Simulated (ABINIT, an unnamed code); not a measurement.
An input for ABINIT 10.8.3.22 (patched build) (NaCl (Fm-3m)):

```
acell 3*1.0 Angstrom
rprim 
  0.000000000000 2.810000000000 2.810000000000
  2.810000000000 0.000000000000 2.810000000000
  2.810000000000 2.810000000000 0.000000000000
ntypat 2
znucl 11 17
natom 2
typat 1 2
xred 
  0.000000000000 0.000000000000 0.000000000000
  0.500000000000 0.500000000000 0.500000000000
pp_dirpath "pseudos"
pseudos "Na.upf, Cl.upf"
ecut 38
ngkpt 4 4 4
nshiftk 1
shiftk 0 0 0
kptopt 1
chksymbreak 0
iscf -2
irdden 1
istwfk *1
nband 88
nbdbuf 8
tolwfr 1e-09
nstep 60
prtvol 0
indata_prefix "in"
outdata_prefix "out"
tmpdata_prefix "tmp"
```

The database entry behind the starting cell differs from later determinations by our own check (an axis about 0.4 % short against later determinations), so it need not match the best structure at ambient conditions.

```sh
abinit run.abi > log
```

Question: How long will it take on 1 MPI rank of Intel Xeon Platinum 8375C at 2.90GHz (Ice Lake), shared host, and how much memory?

It took 47 s; on shared hardware allow 24 s to 94 s. Peak host memory was 0.1 GiB.

[Paths, hosts, dates, memory and timing lines, banners, echoed tables and standing remarks are left out of the program output.]

[Logs are printed without paths, hosts, clocks, repeated set-up lines and the standing remarks that a program may print on its own settings, such as how far it seeks lower states.]

[Runs of the session that timed out or met a known fault of the program may be left out.]

[Hosts, paths, dates, database ids (printed as entryN), source tags and the programs' standing remarks are cut or masked in the printed files.]

[G0W0 gaps are taken among the corrected bands and points alone; a level outside them can change the order at an edge.]

[Where the unnamed code stands beside ABINIT at settings called matched, ABINIT's density can come from a denser mesh and the files from another edition; pairs whose starting gaps differed by over 0.03 eV were left out, so agreement reads better than it is.]
